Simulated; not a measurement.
# Electron–phonon renormalisation of the gap of CaO (Lime)

How does the gap of CaO (Lime) change when the atoms vibrate?

Main program and level: unnamed code; DFT PBE, scalar-relativistic, plane waves, PAW; PAW set soft_1.

## 1. Starting point

Symmetry: Fm-3m, No. 225, cubic system. Conventional cell: a = 4.813 Å, b = 4.813 Å, c = 4.813 Å, α = 90.00°, β = 90.00°, γ = 90.00°. Nearest to Ca lie 6 O at 2.41 Å. Nearest to O lie 6 Ca at 2.41 Å. Farther neighbours and most contacts between anions are not listed.

## 2. Run at the given cell

The cell keeps its given size, so that the results do not carry the functional's error in volume. Symmetry or small forces leave the ions in place.

Input file input.yaml:

```yaml
crystal:
  lattice:
    - [0.0, 2.4065, 2.4065]
    - [2.4065, 0.0, 2.4065]
    - [2.4065, 2.4065, 0.0]
  atoms:
    - { symbol: Ca, position: [0.0, 0.0, 0.0] }
    - { symbol: O, position: [0.5, 0.5, 0.5] }
kpoints:
  mp_grid: { grid: [8, 8, 8] }
hamiltonian:
  xc: pbe
  pseudopotentials: { kind: paw, paw: { folder: soft_1 } }
scf:
  occupations: { method: gaussian, width: 0.02 }
output:
  forces: true
  stress: true
  eigenvalues: true
  populations: true
  write_density: true
  write_potential: true
  elf: true
  volumetric_format: npy
```

The run is started by

```
> dft run input.yaml --threads 4 --pin off --max-ram 10240MiB --backend cpu --events-out ev --progress --plain --runs-dir out
```

Numbers of over 12 decimals in the logs are rounded to 6 here.

The log of the run:

```text
Engine: dft, aarch64-unknown-linux-gnu
Pseudopotentials: kind: paw
Pseudopotential: Ca, paw, valence charge 10, recommended cutoff 420 eV (normal), soft_1/Ca.paw
Pseudopotential: O, paw, valence charge 6, recommended cutoff 420 eV (normal), soft_1/O.paw
Functional definition: PBE
  parameter kappa = 0.804
  parameter beta = 0.066725
  exchange = pbe_x(kappa = kappa, mu = beta*pi^2/3)
  correlation = pbe_c(beta = beta)
Crystal: 2 atoms, lattice volume = 27.873 Å³
Basis set: ecut = 420 eV, 537 PW (Γ), exchange–correlation on 48×48×48 points (8 copies of the dense FFT grid, shifted against one another)
Bands: 12, of which v1, the nominal top of the filled ones, is band 8 counted from 1 (7 counted from 0)
Symmetry: 48 space group operations
Space group: Fm-3m (ITA 225), of the structure as read, at distance tolerance 3.0e-5 Å
k-points: 29 of 512
Non-local potential: Ca, projectors of the file, l = 0: 3, l = 1: 2, l = 2: 2
Non-local potential: O, projectors of the file, l = 0: 2, l = 1: 2, l = 2: 1
PAW form: soft (Blöchl's): semilocal exchange-correlation on the pseudo side does not see the compensation charge
PAW one-centre angular grid: Ca, 110 points (default); XC on 64 Gauss nodes
PAW one-centre angular grid: O, 110 points (default); XC on 64 Gauss nodes
Initial density: superposition of atomic densities (chi_scale 0.1, normalization cell, long waves kept (reshape's long-wave potential 0.00 eV rms))
Initial wavefunctions: pseudopotential atomic-orbital guess
Functional: x = pbe(κ = 0.804, μ = 0.219515), c = pbe(β = 0.066725)
SCF iter   1: F=—  HF=-2388.328914 eV  |F-HF|=—  |Δ(HF+E_count)|=         —  Δρ=1.02e-1  dr2=2.67e0  ethr=3.10e-3  ⟨swp⟩=7.3  Hψ=2428  notcnv=0
preconditioner: auto → none  [insulator: Δε(μ)=1.981 eV  Ē_g=17.581 eV  σ=0.020 eV  W_gap=1.00  n_scr=8 (ndim 8)  ℏωp=26.3 eV  f_vac=0.000  D(μ)=0.00/eV (n_scr^D=0)  ε∞_Penn≈3.2]
SCF iter   2: F=—  HF=-2387.691641 eV  |F-HF|=—  |Δ(HF+E_count)|=   6.37e-1  Δρ=2.13e-2  dr2=1.23e-1  ethr=3.10e-3  ⟨swp⟩=2.7  Hψ=957  notcnv=0
SCF iter   3: F=—  HF=-2387.710831 eV  |F-HF|=—  |Δ(HF+E_count)|=   1.92e-2  Δρ=1.03e-2  dr2=2.62e-2  ethr=7.71e-4  ⟨swp⟩=2.0  Hψ=445  notcnv=0
SCF iter   4: F=—  HF=-2387.727379 eV  |F-HF|=—  |Δ(HF+E_count)|=   1.65e-2  Δρ=7.59e-4  dr2=1.40e-4  ethr=1.63e-4  ⟨swp⟩=2.0  Hψ=552  notcnv=0
SCF iter   5: F=—  HF=-2387.727487 eV  |F-HF|=—  |Δ(HF+E_count)|=   1.08e-4  Δρ=1.79e-4  dr2=4.28e-6  ethr=8.78e-7  ⟨swp⟩=2.1  Hψ=695  notcnv=0
SCF iter   6: F=—  HF=-2387.727508 eV  |F-HF|=—  |Δ(HF+E_count)|=   2.12e-5  Δρ=2.61e-5  dr2=1.20e-7  ethr=2.67e-8  ⟨swp⟩=2.6  Hψ=546  notcnv=0
SCF iter   7: F=-2387.727508 eV  HF=-2387.727508 eV  |F-HF|=3.39e-10  |Δ(HF+E_count)|=   2.20e-8  Δρ=9.63e-7  dr2=1.36e-10  ethr=6.25e-10  ⟨swp⟩=7.8  Hψ=2156  notcnv=0
SCF 1 converged in 7 iterations: F = -2387.727508 eV  dr2 = 1.36e-10
  greatest PAW one-centre occupation: 0.995 electrons in one spin orbital (limit 2), on the Ca atom at site 0 (counted from 0), in its partial waves of l = 0
SCF converged after 7 iterations
Free energy (F): -2387.727508 eV
Harris-Foulkes:  -2387.727508 eV  (|F-HF|=3.39e-10)
Internal energy: -2387.727508 eV  (E = F + TS)
E sigma→0 (E₀):  -2387.727508 eV
Fermi energy:    9.484631 eV
--- Per-component energies (eV) ---
  E_band       = -101.637956
  E_kinetic    = 425.382706
  E_local      = -894.083503  (includes V_loc(G=0)·N_el)
  E_nonlocal   = 142.439847
  E_hartree    = 296.381992
  E_xc         = -201.731696
  E_vxc        = -253.101684  (∫ρ·V_xc dr)
  E_paw        = -1027.737723  (= ΣΔE_a)
  E_vpaw       = -115.039995  (= ΣTr[D̂ρ^β])
  E_aug_tail   = 0.000767  (compensation charges beyond the density's cutoff)
  E_ewald      = -1128.379897
  E_smearing   = -0.000000  (= −TS)
  E_closure    = 0.000000  (closes the sum)
  Σ components = -2387.727508   (vs F -2387.727508, Δ=0.00e0)
--- Forces (eV/Å), atoms counted from 1 ---
  atom   1  Ca    -0.00000000     0.00000000     0.00000000
  atom   2  O      0.00000000    -0.00000000     0.00000000
  max |Σ_I F_I| component: 1.18e-29 eV/Å
--- Stress (GPa, compression-positive) ---
        1.191289      -0.000000      -0.000000
       -0.000000       1.191289      -0.000000
        0.000000       0.000000       1.191289
  P = ⅓ Tr σ = 1.1913 GPa (11.913 kbar)
--- Band table (eV; the first three rows and the last of 29) ---
  k-point 0: bands = [... 4 lower, -7.8510, 7.6569, 7.6569, 7.6569, 12.3538, 13.8839, 13.8839, 13.8839]
  k-point 1: bands = [... 4 lower, -7.6361, 7.1266, 7.4498, 7.4498, 13.0353, 13.8428, 14.1451, 14.1451]
  k-point 2: bands = [... 4 lower, -7.1976, 6.1348, 7.0053, 7.0053, 13.9068, 14.4910, 14.8304, 14.8304]
  k-point 28: bands = [... 4 lower, -7.2393, 6.3845, 6.6007, 6.6007, 13.9658, 13.9658, 16.0172, 17.1673]
--- Löwdin populations: 2 sites ---
  site symbol       q [e]
     0     Ca      8.3545
     1      O      7.3333
  spilling = 0.019515 (of n_electrons = 16.000000)
```

Run time: 0.35 s. Hardware: 4 threads of Arm Neoverse V2, shared host; peak memory 0.27 GiB.

Numbers from this step:

```yaml
free_energy: -2387.7275 eV
pressure: 1.191 GPa
energy_per_atom: -1193.8638 eV
volume_per_atom: 13.94 Å³/atom
vbm_k: 0, 0, 0
cbm_k: 0, -0.5, -0.5
gap_on_the_ground_state_mesh: 3.655 eV
direct_gap_on_the_ground_state_mesh: 4.030 eV
```

Valence density in the ac plane of the conventional cell at fractional y = 0.000, with atoms of Ca and O within 0.2 Å of it. It is the smooth field of the valence electrons, not physical close to the nuclei.

Ten even steps from '_' (0.1 e/Å³) to '@' (7.4 e/Å³), each cell a mean:
```
##==..____::**##--______::**
--..________..::..______..::
____________________________
____________________________
::..________::::..________..
##--______::**##==..____..++
@@==..____--##%%++..____::%%
==::______..==++--______..--
____________....____________
____________________________
..________________________..
++--______..--==::______..==
%%++..____::##@@==..____--##
```
Columns run along a (4.8 Å), rows up along c (4.8 Å), edges of the conventional cell, whose origin can differ from the input's. Atoms in or near the plane, at fractional coordinates: Ca at (0.00, 0.00), Ca at (0.50, 0.50), O at (0.50, 0.00), O at (0.00, 0.50).

Electrostatic potential energy in the ac plane of the conventional cell at fractional y = 0.000, with atoms of Ca and O within 0.2 Å of it. With pseudopotentials it is smooth inside the atoms' cores, unlike the true potential.

Ten even steps from '_' (-56 eV) to '@' (11 eV), each cell a mean:
```
__::**@@@@##==--++@@@@%%==__
==**%%@@@@@@####%%@@@@@@##++
%%%%@@@@@@@@@@@@@@@@@@@@@@%%
@@@@@@@@@@@@%%%%%%@@@@@@@@@@
##@@@@@@@@##++==**%%@@@@@@%%
--++@@@@%%==____::**@@@@##==
::==%%@@%%--____..**@@@@**--
++##@@@@%%++::..==##@@@@%%++
@@@@@@@@@@%%##**##%%@@@@@@@@
@@@@@@@@@@@@@@@@@@@@@@@@@@@@
####@@@@@@@@@@@@@@@@@@@@%%##
::==##@@@@%%++++##@@@@%%**::
__..**@@@@**--::++%%@@%%--__
```
Columns run along a (4.8 Å; values clipped at the 3rd and 97th percentile), rows up along c (4.8 Å), edges of the conventional cell, whose origin can differ from the input's. Atoms in or near the plane, at fractional coordinates: Ca at (0.00, 0.00), Ca at (0.50, 0.50), O at (0.50, 0.00), O at (0.00, 0.50).

ELF in the ac plane of the conventional cell at fractional y = 0.000, with atoms of Ca and O within 0.2 Å of it. It is the smooth field of the valence electrons, not physical close to the nuclei.

Values, 13 rows by 14 columns, each cell a mean:
```
0.82 0.84 0.60 0.16 0.49 0.79 0.68 0.62 0.78 0.69 0.24 0.35 0.79 0.83
0.79 0.69 0.33 0.09 0.40 0.71 0.78 0.79 0.76 0.58 0.18 0.16 0.55 0.76
0.29 0.19 0.07 0.05 0.18 0.33 0.40 0.41 0.37 0.25 0.08 0.05 0.14 0.26
0.37 0.33 0.23 0.09 0.05 0.11 0.23 0.26 0.18 0.07 0.05 0.15 0.29 0.36
0.78 0.75 0.57 0.18 0.14 0.53 0.75 0.78 0.66 0.32 0.09 0.38 0.70 0.78
0.63 0.78 0.69 0.23 0.33 0.79 0.84 0.82 0.83 0.59 0.16 0.49 0.79 0.71
0.46 0.75 0.71 0.25 0.40 0.81 0.81 0.79 0.84 0.65 0.19 0.51 0.79 0.60
0.75 0.80 0.66 0.21 0.27 0.71 0.83 0.84 0.81 0.49 0.13 0.46 0.77 0.77
0.67 0.62 0.44 0.13 0.08 0.32 0.54 0.59 0.44 0.16 0.07 0.30 0.56 0.66
0.19 0.16 0.10 0.05 0.06 0.12 0.17 0.18 0.14 0.09 0.05 0.08 0.14 0.18
0.56 0.41 0.15 0.06 0.27 0.54 0.63 0.65 0.60 0.43 0.14 0.07 0.28 0.51
0.84 0.79 0.48 0.13 0.45 0.77 0.79 0.76 0.79 0.65 0.21 0.24 0.71 0.84
0.79 0.84 0.65 0.19 0.51 0.79 0.61 0.46 0.75 0.71 0.25 0.39 0.81 0.82
```
Columns run along a (4.8 Å), rows up along c (4.8 Å), edges of the conventional cell, whose origin can differ from the input's. Atoms in or near the plane, at fractional coordinates: Ca at (0.00, 0.00), Ca at (0.50, 0.50), O at (0.50, 0.00), O at (0.00, 0.50).

## 3. Curvature at the band edges

The curvature is taken from levels at small steps around each extremum, in 13 directions and at two step lengths.

input.yaml, the sections that differ from step 2:

```yaml
scf:
  occupations: { method: gaussian, width: 0.01 }
  n_extra_bands: 8
output:
  eigenvalues: true
  eigenstates:
    kpoints:
      - [0.0, -0.5, -0.5]
      - [0.0, -0.496935949, -0.496935949]
      - [0.003064051, -0.5, -0.496935949]
      - [0.003064051, -0.496935949, -0.5]
      - [0.002166611, -0.497833389, -0.495666778]
      - [-0.002166611, -0.497833389, -0.5]
      - [0.002166611, -0.495666778, -0.497833389]
      - [-0.002166611, -0.5, -0.497833389]
      [... 151 more points cut here ...]
checkpoint:
  read: start.run
  write: ck
  compress: false
  write_wavefunctions: false
  write_every: 100000
# crystal, kpoints, hamiltonian: as in step 2
```

The log of the run:

```text
Warning: checkpoint.read: basis.xc_grid differs: saved 2, current 1 (points along each axis for each point of the dense box; where the key is left out runs that use forces, runs that use the stress, dielectric runs by a finite field, finite-displacement phonons, runs of phonons.displacement_patterns under a GGA or a meta-GGA, phonons by method: dfpt, dielectric runs by the response, runs on support functions, runs on [...]
[...]
Crystal: 2 atoms, lattice volume = 27.873 Å³
Basis set: ecut = 420 eV, 537 PW (Γ)
Bands: 16, of which v1, the nominal top of the filled ones, is band 8 counted from 1 (7 counted from 0)
Symmetry: 48 space group operations
[...]
k-points: 29 of 512
[...]
iter 1 solved again at ethr=6.20e-7 eV; its pass at ethr=3.10e-3 eV (dr2=9.92e-5 eV) is discarded
SCF iter   1: F=—  HF=-2387.727512 eV  |F-HF|=—  |Δ(HF+E_count)|=         —  Δρ=1.77e-6  dr2=2.14e-10  ethr=6.20e-7  ⟨swp⟩=2.9  Hψ=4162  notcnv=0
eigensolver tolerance schedule: the retry pair's looser diagonalisation over-reported the residual by 462993.58 of it (diagonalisation noise at an unbounded share of the residual, at the tolerance the schedule requests for it); recorded, not acted on — ethr = c·dr2/N_el stays at c = 1.0e-1
[...]
SCF iter   6: F=-2387.727512 eV  HF=-2387.727512 eV  |F-HF|=4.55e-13  |Δ(HF+E_count)|=  4.55e-13  Δρ=1.25e-8  dr2=2.37e-14  ethr=1.00e-12  ⟨swp⟩=1.0  Hψ=1044  notcnv=0
SCF 1 converged in 6 iterations: F = -2387.727512 eV  dr2 = 2.37e-14
[...]
NSCF: frozen V_eff on 159 k-points
SCF converged after 6 iterations
Free energy (F): -2387.727512 eV
[...]
Internal energy: -2387.727512 eV  (E = F + TS)
E sigma→0 (E₀):  -2387.727512 eV
Fermi energy:    9.484670 eV
[...]
--- Band table (eV; the first three rows and the last of 29) ---
  k-point 0: bands = [... 4 lower, -7.8510, 7.6570, 7.6570, 7.6570, 12.3539, 13.8840, 13.8840, 13.8840, ... 4 higher]
  k-point 1: bands = [... 4 lower, -7.6361, 7.1266, 7.4498, 7.4498, 13.0354, 13.8428, 14.1452, 14.1452, ... 4 higher]
  k-point 2: bands = [... 4 lower, -7.1976, 6.1348, 7.0053, 7.0053, 13.9069, 14.4910, 14.8304, 14.8304, ... 4 higher]
  k-point 28: bands = [... 4 lower, -7.2393, 6.3845, 6.6008, 6.6008, 13.9659, 13.9659, 16.0171, 17.1673, ... 4 higher]
```

It took 0.73 s on 4 threads; peak memory 0.26 GiB.

Numbers from this step:

- gap: 3.655 eV
- least direct gap at the extrema: 4.030 eV

Principal masses from central differences at 0.008 and 0.03 1/Å; none where several bands meet, where no mass tensor could be fitted or where the gap at the point is too small for a parabola. Band extrema:

| band | point | k1 | k2 | k3 | valleys in the zone | degeneracy | E - E_VBM (eV) | direct gap there (eV) | m1 (m_e) | m2 (m_e) | m3 (m_e) | DOS mass of one valley (m_e) | conductivity mass (m_e) | non-parabolicity (1/eV) |
| --- | --- | --- | --- | --- | --- | --- | --- | --- | --- | --- | --- | --- | --- | --- |
| conduction | X | 0 | -0.5 | -0.5 | 3 | 1 | 3.655 | 4.03 | 0.439 | 0.439 | 1.42 | 0.649 | 0.57 | - |
| valence | Γ | 0 | 0 | 0 | 1 | 3 | 0 | 4.697 | - | - | - | - | - | - |
| valence | X | 0 | -0.5 | -0.5 | 3 | 2 | -0.3747 | 4.03 | - | - | - | - | - | - |

Cartesian directions of the cell. Directional masses, by row:

| band | point | branch from the edge | offset from the edge (eV) | m along 100 (m_e) | m along 010 (m_e) | m along 001 (m_e) | m along 110 (m_e) | m along 101 (m_e) | m along 011 (m_e) | m along 111 (m_e) |
| --- | --- | --- | --- | --- | --- | --- | --- | --- | --- | --- |
| conduction | X | 1 | 0 | 1.42 | 0.439 | 0.439 | 0.671 | 0.671 | 0.439 | 0.57 |
| valence | Γ | 1 | 0 | 2.86 | 2.86 | 2.86 | 2.85 | 2.85 | 2.85 | 1.34 |
| valence | Γ | 2 | 0 | 2.86 | 2.86 | 2.86 | 1.06 | 1.06 | 1.06 | 1.34 |
| valence | Γ | 3 | 0 | 0.352 | 0.352 | 0.352 | 0.445 | 0.445 | 0.445 | 0.488 |
| valence | X | 1 | 0 | - | 1.11 | 1.11 | 2.21 | 2.21 | 1.52 | 2.26 |
| valence | X | 2 | 0 | - | 0.654 | 0.654 | 1.29 | 1.29 | 0.571 | 0.848 |

Band alignment, in eV, zero at the valence-band maximum:

|  | energy (eV) |
| --- | --- |
| conduction X | 3.65 |
| valence Γ | 0.00 |
| valence Γ | 0.00 |
| valence Γ | 0.00 |
| valence X | -0.38 |
| valence X | -0.38 |

The refined gap is 3.655 eV, within a few meV of the value on the ground-state mesh. The valence top is threefold here, which spin–orbit coupling would split.

[end of part 1 of 5]

[Launcher and loader lines and one remark on files are left out of these logs.]

[Logs are printed without paths, hosts, clocks, repeated set-up lines and the standing remarks that a program may print on its own settings, such as how far it seeks lower states.]

[Hosts, paths, dates, database ids (printed as entryN), source tags and the programs' standing remarks are cut or masked in the printed files.]
